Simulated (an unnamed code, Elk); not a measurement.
# Optical response of a layer of Te2Mo (model structure)

Aim: how much light one layer of Te2Mo (model structure) absorbs, and at which energies. The cell was made here by substitution or stacking, whether or not such a phase is known. The cell is first relaxed with the unnamed code.

Calculated with Elk 11.2.3 (patched build); DFT, PBE, all-electron APW+lo, Dirac cores, scalar-relativistic bands, independent-particle optical response without local fields.

## (1) The structure

The cell holds 3 atoms: 2 Te and 1 Mo. Cell: a = 3.594 Å, b = 3.594 Å, c = 30.959 Å, α = 90.0°, β = 90.0°, γ = 120.0°. All Se replaced by Te in a single layer of MoSe2. Vacuum lies along c. The height across the vacuum is the one that the program set for its solve, not the one typed.

## (2) Relaxation

The structure was built or cut out here, so it is relaxed before any spectrum is computed.

This step: DFT, PBE, plane-wave PAW, default files, scalar-relativistic, relaxation (unnamed code).

File input.yaml:

```yaml
crystal:
  lattice:
    - [3.5941655863, -2.9e-09, 0.0]
    - [-1.7970827907, 3.1126387046, 0.0]
    - [0.0, 0.0, 19.30763106]
  atoms:
    - { symbol: Te, position: [0.3333333333, 0.6666666667, 0.59274755] }
    - { symbol: Te, position: [0.3333333333, 0.6666666667, 0.40734783] }
    - { symbol: Mo, position: [0.0, 0.0, 0.50004769] }
  periodic: [true, true, false]
kpoints:
  mp_grid: { grid: [7, 7, 1] }
scf:
  occupations: { method: fermi_dirac, width: 0.05 }
hamiltonian:
  xc: pbe
output:
  forces: true
  stress: true
relax:
  f_tol: 0.02
  max_steps: 50
  cell: {}
```

On the command line:

```sh
> dft run input.yaml --threads 4 --pin off --max-ram 8192MiB --backend cpu --events-out ev --progress --plain --runs-dir out
```

Numbers of over 12 decimals in the logs are rounded to 6 here.

The log of the run:

```text
Warning: crystal.periodic: the lattice vector that does not repeat stood 0.000° off the slab's normal, 19.308 Å along it as the deck builds it. The run solves the slab on a vector along the normal, 30.959 Å long, with every atom where it was (on the deck's vector they left 15.73 Å outside them, and the widest stretch free of ions among them is 1.79 Å). A fractional position that the run reports is one of the run's ce [...]
crystal.periodic: the lattice vector that does not repeat stood 0.000° off the slab's normal, 19.308 Å along it as the deck builds it. The run solves the slab on a vector along the normal, 30.959 Å long, with every atom where it was (on the deck's vector they left 15.73 Å outside them, and the widest stretch free of ions among them is 1.79 Å). A fractional position that the run reports is one of the run's cell, which [...]
Engine: dft, aarch64-unknown-linux-gnu
Pseudopotentials: kind: paw
Pseudopotential: Te, paw, valence charge 16, recommended cutoff 420 eV (normal), Te.paw
Pseudopotential: Mo, paw, valence charge 14, recommended cutoff 420 eV (normal), Mo.paw
Functional definition: PBE
  parameter kappa = 0.804
  parameter beta = 0.066725
  exchange = pbe_x(kappa = kappa, mu = beta*pi^2/3)
  correlation = pbe_c(beta = beta)
Crystal: 3 atoms, lattice volume = 346.352 Å³
Basis set: ecut = 420 eV, 6679 PW (Γ), exchange–correlation on 50×50×432 points (8 copies of the dense FFT grid, shifted against one another)
Bands: 28, of which v1, the nominal top of the filled ones, is band 23 counted from 1 (22 counted from 0)
Symmetry: 12 space group operations
Space group: P-6m2 (ITA 187), of the structure as read, at distance tolerance 7.0e-5 Å
k-points: 8 of 49 (time reversal used)
Non-local potential: Te, projectors of the file, l = 0: 2, l = 1: 2, l = 2: 2, l = 3: 2
Non-local potential: Mo, projectors of the file, l = 0: 3, l = 1: 2, l = 2: 2, l = 3: 1
PAW form: soft (Blöchl's): semilocal exchange-correlation on the pseudo side does not see the compensation charge
PAW one-centre angular grid: Te, 590 points (default); XC on 64 Gauss nodes
PAW one-centre angular grid: Mo, 590 points (default); XC on 64 Gauss nodes
Initial density: superposition of atomic densities (neutral atoms: chi_scale 0, normalization atom), corrected by the library's trained network
Initial wavefunctions: pseudopotential atomic-orbital guess
Functional: x = pbe(κ = 0.804, μ = 0.219515), c = pbe(β = 0.066725)
SCF iter   1: F=—  HF=-18916.711341 eV  |F-HF|=—  |Δ(HF+E_count)|=         —  Δρ=2.18e-3  dr2=6.16e-3  ethr=1.77e-3  ⟨swp⟩=17.0  Hψ=1711  notcnv=0
preconditioner: auto → Resta (q_TF=auto, 1.949 Å⁻¹)  ε∞=2.4  [insulator: Δε(μ)=1.325 eV  Ē_g=7.096 eV  σ=0.050 eV  W_gap=1.00  n_scr=18 (ndim 8)  ℏωp=8.5 eV  f_vac=0.752  D(μ)=0.00/eV (n_scr^D=0)  ε∞_Penn≈2.4  vacuum switching on, ρ_ref=3.7e-3 e/Å³]
SCF iter   2: F=—  HF=-18916.718099 eV  |F-HF|=—  |Δ(HF+E_count)|=   6.76e-3  Δρ=1.18e-3  dr2=1.55e-3  ethr=1.34e-5  ⟨swp⟩=4.0  Hψ=638  notcnv=0  defer=2
SCF iter   3: F=—  HF=-18916.720624 eV  |F-HF|=—  |Δ(HF+E_count)|=   2.53e-3  Δρ=3.49e-4  dr2=1.43e-3  ethr=3.36e-6  ⟨swp⟩=4.0  Hψ=518  notcnv=0  defer=2
SCF iter   4: F=—  HF=-18916.720615 eV  |F-HF|=—  |Δ(HF+E_count)|=   8.64e-6  Δρ=2.96e-4  dr2=8.38e-4  ethr=3.10e-6  ⟨swp⟩=2.9  Hψ=327  notcnv=0  defer=2
SCF iter   5: F=—  HF=-18916.720539 eV  |F-HF|=—  |Δ(HF+E_count)|=   7.62e-5  Δρ=8.58e-5  dr2=5.85e-5  ethr=1.82e-6  ⟨swp⟩=2.1  Hψ=292  notcnv=0  defer=2
SCF iter   6: F=—  HF=-18916.720609 eV  |F-HF|=—  |Δ(HF+E_count)|=   6.93e-5  Δρ=1.42e-5  dr2=2.01e-6  ethr=1.27e-7  ⟨swp⟩=2.5  Hψ=336  notcnv=0  defer=2
SCF iter   7: F=—  HF=-18916.720609 eV  |F-HF|=—  |Δ(HF+E_count)|=   5.03e-7  Δρ=3.34e-6  dr2=1.01e-7  ethr=4.37e-9  ⟨swp⟩=3.1  Hψ=387  notcnv=0  defer=2
SCF iter   8: F=-18916.720609 eV  HF=-18916.720609 eV  |F-HF|=3.82e-9  |Δ(HF+E_count)|=   1.57e-8  Δρ=5.62e-7  dr2=1.15e-9  ethr=2.17e-10  ⟨swp⟩=6.9  Hψ=964  notcnv=0
SCF 1 converged in 8 iterations: F = -18916.720609 eV  dr2 = 1.15e-9
  greatest PAW one-centre occupation: 0.998 electrons in one spin orbital (limit 2), on the Mo atom at site 2 (counted from 0), in its partial waves of l = 0
relax step   1: F+E_penalty+E_count = -18916.72060904 eV  Δ(F+E_penalty+E_count) = +0.000e0 eV  max|allowed force component| = 5.051e-2 eV/Å  Δτ_max = 0.0000 Å  P = -0.979 N/m  Ω = 346.352 Å³  fix = [c, alpha, beta]  reactions: c -0.000 N/m  (8 SCF iters, dr2 threshold 1.00e-7 eV, accepted)
Crystal: 3 atoms, lattice volume = 336.805 Å³
Basis set: ecut = 420 eV, 6517 PW (Γ), exchange–correlation on 50×50×432 points (8 copies of the dense FFT grid, shifted against one another)
Initial density: handed on by an earlier stage of this run
Initial wavefunctions: those handed on with the density
iter 1 solved again at ethr=1.46e-5 eV; its pass at ethr=3.10e-3 eV (dr2=6.72e-3 eV) is discarded
SCF iter   1: F=—  HF=-18916.726309 eV  |F-HF|=—  |Δ(HF+E_count)|=         —  Δρ=1.21e-3  dr2=6.98e-3  ethr=1.46e-5  ⟨swp⟩=3.0  Hψ=1816  notcnv=0
preconditioner: auto → Resta (q_TF=auto, 1.958 Å⁻¹)  ε∞=2.4  [insulator: Δε(μ)=1.426 eV  Ē_g=7.142 eV  σ=0.050 eV  W_gap=1.00  n_scr=18 (ndim 8)  ℏωp=8.6 eV  f_vac=0.746  D(μ)=0.00/eV (n_scr^D=0)  ε∞_Penn≈2.4  vacuum switching on, ρ_ref=3.7e-3 e/Å³]
SCF iter   2: F=—  HF=-18916.724630 eV  |F-HF|=—  |Δ(HF+E_count)|=   1.68e-3  Δρ=5.56e-4  dr2=6.90e-4  ethr=1.46e-5  ⟨swp⟩=3.8  Hψ=456  notcnv=0
SCF iter   3: F=—  HF=-18916.724577 eV  |F-HF|=—  |Δ(HF+E_count)|=   5.32e-5  Δρ=2.13e-4  dr2=1.52e-4  ethr=1.50e-6  ⟨swp⟩=2.5  Hψ=305  notcnv=0
SCF iter   4: F=—  HF=-18916.724738 eV  |F-HF|=—  |Δ(HF+E_count)|=   1.61e-4  Δρ=2.53e-4  dr2=7.98e-4  ethr=3.31e-7  ⟨swp⟩=3.2  Hψ=395  notcnv=0
SCF iter   5: F=—  HF=-18916.724654 eV  |F-HF|=—  |Δ(HF+E_count)|=   8.43e-5  Δρ=2.03e-5  dr2=2.55e-6  ethr=3.31e-7  ⟨swp⟩=2.9  Hψ=327  notcnv=0
SCF iter   6: F=-18916.724654 eV  HF=-18916.724654 eV  |F-HF|=3.03e-8  |Δ(HF+E_count)|=   4.37e-7  Δρ=7.39e-6  dr2=1.70e-7  ethr=6.52e-10  ⟨swp⟩=5.5  Hψ=1287  notcnv=0
SCF 2 converged in 6 iterations: F = -18916.724654 eV  dr2 = 1.70e-7
relax step   2: F+E_penalty+E_count = -18916.72465424 eV  Δ(F+E_penalty+E_count) = -4.045e-3 eV  max|allowed force component| = 2.303e-1 eV/Å  Δτ_max = 0.0399 Å  P = -0.137 N/m  Ω = 336.805 Å³  energy of the carried Pulay correction = +3.956e-4 eV  fix = [c, alpha, beta]  reactions: c -0.000 N/m  (6 SCF iters, dr2 threshold 3.00e-7 eV, accepted)
Crystal: 3 atoms, lattice volume = 338.649 Å³
Basis set: ecut = 420 eV, 6541 PW (Γ), exchange–correlation on 50×50×432 points (8 copies of the dense FFT grid, shifted against one another)
iter 1 solved again at ethr=5.35e-6 eV; its pass at ethr=3.10e-3 eV (dr2=2.46e-3 eV) is discarded
SCF iter   1: F=—  HF=-18916.729698 eV  |F-HF|=—  |Δ(HF+E_count)|=         —  Δρ=7.37e-4  dr2=2.45e-3  ethr=5.35e-6  ⟨swp⟩=4.0  Hψ=1649  notcnv=0
preconditioner: auto → Resta (q_TF=auto, 1.956 Å⁻¹)  ε∞=2.4  [insulator: Δε(μ)=1.385 eV  Ē_g=7.156 eV  σ=0.050 eV  W_gap=1.00  n_scr=18 (ndim 8)  ℏωp=8.6 eV  f_vac=0.749  D(μ)=0.00/eV (n_scr^D=0)  ε∞_Penn≈2.4  vacuum switching on, ρ_ref=3.7e-3 e/Å³]
SCF iter   2: F=—  HF=-18916.729635 eV  |F-HF|=—  |Δ(HF+E_count)|=   6.30e-5  Δρ=5.86e-4  dr2=3.52e-3  ethr=5.32e-6  ⟨swp⟩=2.2  Hψ=282  notcnv=0
SCF iter   3: F=—  HF=-18916.729303 eV  |F-HF|=—  |Δ(HF+E_count)|=   3.32e-4  Δρ=3.01e-4  dr2=4.01e-4  ethr=5.32e-6  ⟨swp⟩=2.9  Hψ=303  notcnv=0
SCF iter   4: F=—  HF=-18916.729257 eV  |F-HF|=—  |Δ(HF+E_count)|=   4.62e-5  Δρ=1.05e-4  dr2=2.82e-5  ethr=8.71e-7  ⟨swp⟩=2.2  Hψ=297  notcnv=0
SCF iter   5: F=—  HF=-18916.729328 eV  |F-HF|=—  |Δ(HF+E_count)|=   7.17e-5  Δρ=1.84e-5  dr2=1.47e-6  ethr=6.12e-8  ⟨swp⟩=2.4  Hψ=350  notcnv=0
SCF iter   6: F=-18916.729328 eV  HF=-18916.729328 eV  |F-HF|=4.18e-8  |Δ(HF+E_count)|=   1.76e-7  Δρ=3.56e-6  dr2=9.89e-8  ethr=6.52e-10  ⟨swp⟩=7.2  Hψ=1005  notcnv=0
SCF 3 converged in 6 iterations: F = -18916.729328 eV  dr2 = 9.89e-8
relax step   3: F+E_penalty+E_count = -18916.72932835 eV  Δ(F+E_penalty+E_count) = -4.674e-3 eV  max|allowed force component| = 1.311e-2 eV/Å  Δτ_max = 0.0224 Å  P = +0.057 N/m  Ω = 338.649 Å³  energy of the carried Pulay correction = +3.183e-4 eV  fix = [c, alpha, beta]  reactions: c +0.000 N/m  (6 SCF iters, dr2 threshold 3.00e-7 eV, accepted)
[...]
relax step   4: F+E_penalty+E_count = -18916.72934059 eV  Δ(F+E_penalty+E_count) = -1.223e-5 eV  max|allowed force component| = 2.819e-4 eV/Å  Δτ_max = 0.0006 Å  P = +0.007 N/m  Ω = 338.815 Å³  energy of the carried Pulay correction = +3.114e-4 eV  fix = [c, alpha, beta]  reactions: c +0.000 N/m  (5 SCF iters, dr2 threshold 4.43e-9 eV, accepted)
Basis set: ecut = 420 eV, 6541 PW (Γ), exchange–correlation on 48×48×432 points (8 copies of the dense FFT grid, shifted against one another)
Initial wavefunctions: pseudopotential atomic-orbital guess (no wavefunctions were taken with the density)
iter 1 solved again at ethr=1.36e-7 eV; its pass at ethr=3.10e-3 eV (dr2=6.23e-5 eV) is discarded
SCF iter   1: F=—  HF=-18916.728950 eV  |F-HF|=—  |Δ(HF+E_count)|=         —  Δρ=1.36e-5  dr2=8.88e-8  ethr=1.36e-7  ⟨swp⟩=6.5  Hψ=2660  notcnv=0
SCF iter   2: F=—  HF=-18916.729028 eV  |F-HF|=—  |Δ(HF+E_count)|=   7.77e-5  Δρ=6.75e-6  dr2=2.89e-8  ethr=1.93e-10  ⟨swp⟩=4.9  Hψ=649  notcnv=0
SCF iter   3: F=—  HF=-18916.729028 eV  |F-HF|=—  |Δ(HF+E_count)|=   4.78e-8  Δρ=3.79e-6  dr2=1.43e-7  ethr=6.29e-11  ⟨swp⟩=3.0  Hψ=456  notcnv=0  recentre
SCF iter   4: F=—  HF=-18916.729028 eV  |F-HF|=—  |Δ(HF+E_count)|=   1.50e-8  Δρ=1.11e-6  dr2=1.22e-9  ethr=6.29e-11  ⟨swp⟩=3.1  Hψ=355  notcnv=0
SCF iter   5: F=—  HF=-18916.729028 eV  |F-HF|=—  |Δ(HF+E_count)|=   1.20e-9  Δρ=1.49e-7  dr2=4.53e-11  ethr=2.65e-12  ⟨swp⟩=3.9  Hψ=534  notcnv=0
SCF iter   6: F=-18916.729028 eV  HF=-18916.729028 eV  |F-HF|=2.18e-11  |Δ(HF+E_count)|=  9.46e-11  Δρ=2.72e-8  dr2=3.84e-12  ethr=1.00e-12  ⟨swp⟩=10.2  Hψ=1367  notcnv=0
SCF 5 converged in 6 iterations: F = -18916.729028 eV  dr2 = 3.84e-12
relax step   5: F+E_penalty+E_count = -18916.72902811 eV  Δ(F+E_penalty+E_count) = +3.125e-4 eV  max|allowed force component| = 3.354e-4 eV/Å  Δτ_max = 0.0000 Å  P = +0.008 N/m  Ω = 338.815 Å³  fix = [c, alpha, beta]  reactions: c +0.000 N/m  stress off target by 7.51e-3 N/m on what of the cell is left free  SCF on the basis re-selected at this cell (its energy is not comparable with the rows above)  (6 SCF iters)
basis re-selected at this cell: Δ(F+E_penalty+E_count) = +3.125e-4 eV, ΔP = +0.001 N/m vs the last step (what re-selecting the basis moved, of the pressure what is left beyond the Pulay correction that the steps carried, after the strain that the cell walked since its last selection, with what the two solves' SCF thresholds leave and, on support functions, any second-order correction that the steps lacked; it is no measure of the basis error at this ecutwfc). The dense FFT grid was sized anew with the basis: this SCF ran on 24×24×216 points, the steps before it on 25×25×216, so part of this shift can come from that change (see relax.cell in the input reference). [rest of the remark cut]
SCF converged after 6 iterations
Free energy (F): -18916.729028 eV
Harris-Foulkes:  -18916.729028 eV  (|F-HF|=2.18e-11)
Internal energy: -18916.729028 eV  (E = F + TS)
E sigma→0 (E₀):  -18916.729028 eV
Entropy (-TS):   -0.000000 eV (-0.000 meV/atom)
Fermi energy:    -4.319037 eV
--- Per-component energies (eV) ---
  E_band       = -1360.385915
  E_kinetic    = 802.732648
  E_local      = -106591.686176  (includes V_loc(G=0)·N_el)
  E_nonlocal   = -476.426765
  E_hartree    = 53123.667424
  E_xc         = -431.955635
  E_vxc        = -437.159068  (∫ρ·V_xc dr)
  E_paw        = -12526.920500  (= ΣΔE_a)
  E_vpaw       = -905.181274  (= ΣTr[D̂ρ^β])
  E_aug_tail   = -0.000321  (compensation charges beyond the density's cutoff)
  E_ewald      = 47183.860298
  E_smearing   = -0.000000  (= −TS)
  E_closure    = 0.000000  (closes the sum)
  Σ components = -18916.729028   (vs F -18916.729028, Δ=0.00e0)
--- Forces (eV/Å), atoms counted from 1 ---
  atom   1  Te    -0.00000000     0.00000000     0.00033536
  atom   2  Te    -0.00000000     0.00000000    -0.00033536
  atom   3  Mo     0.00000000    -0.00000000     0.00000000
  max |Σ_I F_I| component: 1.16e-17 eV/Å
--- 2D stress c σ (N/m, compression-positive) ---
        0.007509       0.000000       0.000000
        0.000000       0.007509       0.000000
        0.000000       0.000000       0.000000
  P = ½ c Tr σ = 0.0075 N/m
--- Relaxed structure (4 steps of the walk, 4 accepted, 1 SCFs on fresh bases) ---
  F+E_penalty+E_count = -18916.72902811 eV   max|allowed force component| = 3.354e-4 eV/Å   (the final SCF, on the basis selected at the relaxed cell)
  cell:  # Å, volume = 338.8154 Å³
    - [3.554848, -2.833172232566534e-9, 0.0]
    - [-1.777424, 3.078588, 0.0]
    - [0.0, 0.0, 30.959259]
  atoms:
    - { symbol: Te, position: [0.333333, 0.666667, 0.370251] }
    - { symbol: Te, position: [0.333333, 0.666667, 0.253455] }
    - { symbol: Mo, position: [4.1119371297970696e-18, 3.2895497025451866e-17, 0.311853] }
```

Elapsed: 7.2 s, on 4 threads of Arm Neoverse V2, shared host; peak memory 0.61 GiB.

With the open boundary the program solves in a cell lengthened to 31.0 Å along the normal; volumes below are of that cell.

Step by step:

```tsv
step	energy less that of the first step (eV)	largest force component (eV/Å)	volume (Å³)
1	0.0000	0.0505	346.35
2	-0.0040	0.2303	336.80
3	-0.0087	0.0131	338.65
4	-0.0087	0.0003	338.82
5*	-0.0084	0.0003	338.82
```

Relaxation steps marked * repeat the geometry before them on a plane-wave basis chosen anew for their cell, so energy and pressure can jump there.

Forces are held to the 12 operations that the run works with; a distortion that breaks them can't arise in this run.

```tsv
cell as run	before	after	change
a (Å)	3.594	3.555	-1.1 %
b (Å)	3.594	3.555	-1.1 %
```

The atoms that moved most (Å, along periodic axes as changes of fractional coordinates times the final cell, across vacuum about the mean position):

```tsv
atom	dx	dy	dz	length
Te2	0.000	0.000	-0.018	0.018
Te1	0.000	0.000	0.018	0.018
```

The relaxed structure:

```xyz
3
Lattice="3.5548 0.0000 0.0000 -1.7774 3.0786 0.0000 0.0000 0.0000 30.9593" Properties=species:S:1:pos:R:3
Te    0.0000    2.0524   11.4627
Te    0.0000    2.0524    7.8468
Mo    0.0000    0.0000    9.6547
```

The relaxation ends with a largest force component of 3.4e-4 eV/Å.

(Part 1 of 2 ends here.)

[Machine, clock and banner lines and Python warnings are left out of the logs.]

[Logs are printed without paths, hosts, clocks, repeated set-up lines and the standing remarks that a program may print on its own settings, such as how far it seeks lower states.]

[Hosts, paths, dates, database ids (printed as entryN), source tags and the programs' standing remarks are cut or masked in the printed files.]
